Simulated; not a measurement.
# Magnetic state of GdMgNi4 from several starts

Wanted: the moments of GdMgNi4 and the energy of each order that was tried.

Method: PBEsol with U = 6 eV on Gd f; plane-wave spin-polarised DFT, collinear, default PAW files, self-consistent single point.

Most raw output is cut from this account.

### Step 1. The structure

Symmetry: F-43m, No. 216, cubic system. The conventional cell has a = 6.963 Å, b = 6.963 Å, c = 6.963 Å, α = 90.00°, β = 90.00°, γ = 90.00°. Nearest to Gd lie 12 Ni at 2.89 Å and 4 Mg at 3.02 Å. Nearest to Mg lie 12 Ni at 2.88 Å and 4 Gd at 3.02 Å. Nearest to Ni lie 6 Ni at 2.43 to 2.49 Å and 3 Mg at 2.88 Å and 3 Gd at 2.89 Å. Farther neighbours are not listed.

### Step 2. Run 1 (ferro +++++)

The first start has every moment pointing the same way.

input.yaml reads:

```yaml
crystal:
  lattice:
    - [0.0, 3.4814687601, 3.4814687601]
    - [3.4814687601, 0.0, 3.4814687601]
    - [3.4814687601, 3.4814687601, 0.0]
  atoms:
    - { symbol: Gd, position: [0.0, 0.0, 0.0], spin: 7.0 }
    - { symbol: Mg, position: [0.75, 0.75, 0.75] }
    - { symbol: Ni, position: [0.37639294, 0.37639294, 0.37639294], spin: 1.0 }
    - { symbol: Ni, position: [0.87082117, 0.37639294, 0.37639294], spin: 1.0 }
    - { symbol: Ni, position: [0.37639294, 0.37639294, 0.87082117], spin: 1.0 }
    - { symbol: Ni, position: [0.37639294, 0.87082117, 0.37639294], spin: 1.0 }
magnetization:
  spin_polarized: true
kpoints:
  mp_grid: { grid: [8, 8, 8] }
hamiltonian:
  xc: pbesol
  hubbard:
    sites: [{ species: Gd, l: f, u_eff: 6.0 }]
    projectors: ortho-atomic
scf:
  occupations: { method: fermi_dirac, width: 0.15 }
  lower_state_search: "off"
checkpoint:
  write: ground.run
  compress: false
  write_wavefunctions: false
  write_every: 100000
```

Run with:

```console
$ dft run input.yaml --threads 4 --pin off --max-ram 8192MiB --backend cpu --events-out ev --progress --plain --runs-dir out
```

Wall time 27 s (4 threads of Arm Neoverse V1, shared host); peak memory 0.62 GiB.

Site moment by atom:

```csv
atom,site moment (μB)
Gd1,7.06
Mg2,0.01
Ni3,-0.09
Ni4,-0.09
Ni5,-0.09
Ni6,-0.09
```

The run ends ferromagnetic, with moments up to 7.06 μB; some typed moments fell under 0.15 μB.

### Step 3. Start 2: ferri +++−−

Opposed moments come next; the k mesh has the same density, so that energies compare.

input.yaml, as its differences from that of step 2:

```diff
@@ -10,4 +10,4 @@
     - { symbol: Ni, position: [0.87082117, 0.37639294, 0.37639294], spin: 1.0 }
-    - { symbol: Ni, position: [0.37639294, 0.37639294, 0.87082117], spin: 1.0 }
-    - { symbol: Ni, position: [0.37639294, 0.87082117, 0.37639294], spin: 1.0 }
+    - { symbol: Ni, position: [0.37639294, 0.37639294, 0.87082117], spin: -1.0 }
+    - { symbol: Ni, position: [0.37639294, 0.87082117, 0.37639294], spin: -1.0 }
 magnetization:
```

Elapsed: 98 s, on 4 threads; peak memory 1.1 GiB; 6.4 min of CPU time.

Site moment by atom:

```csv
atom,site moment (μB)
Gd1,7.06
Mg2,0.01
Ni3,-0.09
Ni4,-0.09
Ni5,-0.09
Ni6,-0.09
```

The run ends ferromagnetic, with moments up to 7.06 μB; some typed moments fell under 0.15 μB.

### Step 4. Start 3: antiferro q=(0,1/2,1/2) +−+−−+−+−+

Wavevectors q are in fractions of the reciprocal vectors of the first cell as typed.

The cell is doubled to 12 atoms to hold this order.

input.yaml, the sections that differ from step 3:

```yaml
crystal:
  lattice:
    - [0.0, 3.4814687601, 3.4814687601]
    - [6.9629375202, 0.0, 6.9629375202]
    - [6.9629375202, 3.4814687601, 3.4814687601]
  atoms:
    - { symbol: Gd, position: [0.0, 0.0, 0.0], spin: 7.0 }
    - { symbol: Gd, position: [0.0, 0.5, 0.0], spin: -7.0 }
    - { symbol: Mg, position: [0.75, 0.0, 0.75] }
    - { symbol: Mg, position: [0.75, 0.5, 0.75] }
    - { symbol: Ni, position: [0.37639294, 0.0, 0.37639294], spin: 1.0 }
    - { symbol: Ni, position: [0.37639294, 0.5, 0.37639294], spin: -1.0 }
    - { symbol: Ni, position: [0.87082117, 0.0, 0.37639294], spin: -1.0 }
    - { symbol: Ni, position: [0.87082117, 0.5, 0.37639294], spin: 1.0 }
    - { symbol: Ni, position: [0.37639294, 0.752785885, 0.87082117], spin: -1.0 }
    - { symbol: Ni, position: [0.37639294, 0.252785885, 0.87082117], spin: 1.0 }
    - { symbol: Ni, position: [0.37639294, 0.247214115, 0.37639294], spin: -1.0 }
    - { symbol: Ni, position: [0.37639294, 0.747214115, 0.37639294], spin: 1.0 }
kpoints:
  mp_grid: { grid: [8, 4, 8] }
# magnetization, hamiltonian, scf, checkpoint: as in step 3
```

Run time: 3.7 min. Hardware: 4 threads; peak memory 2.9 GiB.

Site moment by atom:

```csv
atom,site moment (μB)
Gd1,7.05
Gd2,-7.05
Mg3,0.00
Mg4,0.00
Ni5,0.01
Ni6,-0.01
Ni7,0.01
Ni8,-0.01
Ni9,0.01
Ni10,-0.01
Ni11,0.01
Ni12,-0.01
```

The run ends antiferromagnetic, with moments up to 7.05 μB; some typed moments fell under 0.15 μB, 0.461 meV an atom above the first run in free energy.

### Step 5. Run 4 (antiferro q=(1/2,1/2,1/2) +−+−−+−+−+)

The density is converged from the given moments; the state reached depends on that start.

The cell is doubled to 12 atoms to hold this order.

This run holds the same structure in another cell (a 4.924 → 9.847 Å, b 9.847 → 8.528 Å, α 30.0 → 33.6°, β 54.7 → 30.0°, γ 60.0 → 30.0°).

input.yaml, the sections that differ from step 4:

```yaml
crystal:
  lattice:
    - [0.0, 6.9629375202, 6.9629375202]
    - [3.4814687601, 3.4814687601, 6.9629375202]
    - [3.4814687601, 6.9629375202, 3.4814687601]
  atoms:
    - { symbol: Gd, position: [0.0, 0.0, 0.0], spin: 7.0 }
    - { symbol: Gd, position: [0.5, 0.0, 0.0], spin: -7.0 }
    - { symbol: Mg, position: [0.625, 0.75, 0.75] }
    - { symbol: Mg, position: [0.125, 0.75, 0.75] }
    - { symbol: Ni, position: [0.81180353, 0.37639294, 0.37639294], spin: 1.0 }
    - { symbol: Ni, position: [0.31180353, 0.37639294, 0.37639294], spin: -1.0 }
    - { symbol: Ni, position: [0.059017645, 0.37639294, 0.37639294], spin: -1.0 }
    - { symbol: Ni, position: [0.559017645, 0.37639294, 0.37639294], spin: 1.0 }
    - { symbol: Ni, position: [0.564589415, 0.37639294, 0.87082117], spin: -1.0 }
    - { symbol: Ni, position: [0.064589415, 0.37639294, 0.87082117], spin: 1.0 }
    - { symbol: Ni, position: [0.564589415, 0.87082117, 0.37639294], spin: -1.0 }
    - { symbol: Ni, position: [0.064589415, 0.87082117, 0.37639294], spin: 1.0 }
kpoints:
  mp_grid: { grid: [4, 8, 8] }
# magnetization, hamiltonian, scf, checkpoint: as in step 4
```

Wall time 79 s (4 threads); peak memory 1.6 GiB; 5.2 min of CPU time.

The run ends antiferromagnetic, with moments up to 7.05 μB; some typed moments fell under 0.15 μB, 0.136 meV an atom above the first run in free energy.

### Step 6. Run 5 (antiferro q=(0,0,1/2) +−+−−++−−+)

The cell is doubled to 12 atoms to hold this order.

This run holds the same structure in another cell (a 9.847 → 4.924 Å, b 8.528 → 4.924 Å, c 8.528 → 9.847 Å, α 33.6 → 60.0°, β 30.0 → 60.0°, γ 30.0 → 60.0°).

input.yaml, the sections that differ from step 5:

```yaml
crystal:
  lattice:
    - [0.0, 3.4814687601, 3.4814687601]
    - [3.4814687601, 0.0, 3.4814687601]
    - [6.9629375202, 6.9629375202, 0.0]
  atoms:
    - { symbol: Gd, position: [0.0, 0.0, 0.0], spin: 7.0 }
    - { symbol: Gd, position: [0.0, 0.0, 0.5], spin: -7.0 }
    - { symbol: Mg, position: [0.75, 0.75, 0.375] }
    - { symbol: Mg, position: [0.75, 0.75, 0.875] }
    - { symbol: Ni, position: [0.37639294, 0.37639294, 0.18819647], spin: 1.0 }
    - { symbol: Ni, position: [0.37639294, 0.37639294, 0.68819647], spin: -1.0 }
    - { symbol: Ni, position: [0.87082117, 0.37639294, 0.18819647], spin: -1.0 }
    - { symbol: Ni, position: [0.87082117, 0.37639294, 0.68819647], spin: 1.0 }
    - { symbol: Ni, position: [0.37639294, 0.37639294, 0.435410585], spin: 1.0 }
    - { symbol: Ni, position: [0.37639294, 0.37639294, 0.935410585], spin: -1.0 }
    - { symbol: Ni, position: [0.37639294, 0.87082117, 0.18819647], spin: -1.0 }
    - { symbol: Ni, position: [0.37639294, 0.87082117, 0.68819647], spin: 1.0 }
kpoints:
  mp_grid: { grid: [8, 8, 4] }
# magnetization, hamiltonian, scf, checkpoint: as in step 5
```

Wall time 3.2 min (4 threads); peak memory 2.7 GiB.

The run ends antiferromagnetic, with moments up to 7.05 μB; some typed moments fell under 0.15 μB, 0.135 meV an atom above the first run in free energy.

### Step 7. Order 6, typed as antiferro q=(0,1/2,1/2) +−+−+−−+−+

The cell is doubled to 12 atoms to hold this order.

input.yaml, the sections that differ from step 6:

```yaml
crystal:
  lattice:
    - [0.0, 3.4814687601, 3.4814687601]
    - [6.9629375202, 0.0, 6.9629375202]
    - [6.9629375202, 3.4814687601, 3.4814687601]
  atoms:
    - { symbol: Gd, position: [0.0, 0.0, 0.0], spin: 7.0 }
    - { symbol: Gd, position: [0.0, 0.5, 0.0], spin: -7.0 }
    - { symbol: Mg, position: [0.75, 0.0, 0.75] }
    - { symbol: Mg, position: [0.75, 0.5, 0.75] }
    - { symbol: Ni, position: [0.37639294, 0.0, 0.37639294], spin: 1.0 }
    - { symbol: Ni, position: [0.37639294, 0.5, 0.37639294], spin: -1.0 }
    - { symbol: Ni, position: [0.87082117, 0.0, 0.37639294], spin: 1.0 }
    - { symbol: Ni, position: [0.87082117, 0.5, 0.37639294], spin: -1.0 }
    - { symbol: Ni, position: [0.37639294, 0.752785885, 0.87082117], spin: -1.0 }
    - { symbol: Ni, position: [0.37639294, 0.252785885, 0.87082117], spin: 1.0 }
    - { symbol: Ni, position: [0.37639294, 0.247214115, 0.37639294], spin: -1.0 }
    - { symbol: Ni, position: [0.37639294, 0.747214115, 0.37639294], spin: 1.0 }
kpoints:
  mp_grid: { grid: [8, 4, 8] }
# magnetization, hamiltonian, scf, checkpoint: as in step 6
```

The job ended after 2.4 min (4 threads; peak memory 2.3 GiB).

The run ends antiferromagnetic, with moments up to 7.05 μB; some typed moments fell under 0.15 μB, 0.461 meV an atom above the first run in free energy.

### Step 8. The states side by side

Lowest of the starts tried; no proof of the ground state; magnetic atoms are those with over 0.25 μB in the lowest state with moments; «order kept» is no where a typed moment turned over or fell under 0.15 μB. Ranking, by row:

```csv
typed order,final state,order kept,energy over the lowest (meV an atom),energy (meV a magnetic atom),largest moment (μB),net moment (μB a cell),atoms
ferro +++++,ferromagnetic,no,0,0,7.056,6.914,6
ferri +++--,ferromagnetic,no,0,0,7.056,6.914,6
"antiferro q=(0,0,1/2) +-+--++--+",antiferromagnetic,no,0.135,0.81,7.05,0,12
"antiferro q=(1/2,1/2,1/2) +-+--+-+-+",antiferromagnetic,no,0.136,0.814,7.05,0,12
"antiferro q=(0,1/2,1/2) +-+-+--+-+",antiferromagnetic,no,0.461,2.767,7.045,0,12
"antiferro q=(0,1/2,1/2) +-+--+-+-+",antiferromagnetic,no,0.461,2.767,7.045,0,12
```

### Step 9. Summary of results

```json
{"lowest state found": "ferromagnetic (typed ferro +++++)", "largest site moment in that state": "7.06 μB", "net moment a cell in that state": "6.91 μB", "next state": "antiferromagnetic, 0.810 meV a magnetic atom higher"}
```

Of the runs that finished, the ferromagnetic state from the start «ferro +++++» lies lowest, with moments up to 7.06 μB, 0.81 meV a magnetic atom below the next, an antiferromagnetic state. The two lowest states lie so close that the mesh, the functional or spin–orbit coupling could swap them. These are free energies at a smearing of 0.15 eV.

**Limits.** Only free energies at a smearing of 0.15 eV are compared; with states at the Fermi level the differences shift at zero width. Only the starts of this study were tried; further patterns, canted and longer-period orders are not in the ranking. The cell is a computed entry of a database, at its computed volume; whether it is the phase that this substance takes at low temperature was not checked, so the results belong to this structure alone. The program's own search for lower states was off in the run that this rests on. The 4f shell is half filled, so it carries no orbital moment to first order.

[Logs and program files are shortened in this print: banners, set-up blocks, solver, clock and traceback lines can be left out without a mark of their own.]

[Logs are printed without paths, hosts, clocks, repeated set-up lines and the standing remarks that a program may print on its own settings, such as how far it seeks lower states.]

[Hosts, paths, dates, database ids (printed as entryN), source tags and the programs' standing remarks are cut or masked in the printed files.]

[Where a cell is said to come from a database of computed structures, the database is the Materials Project.]
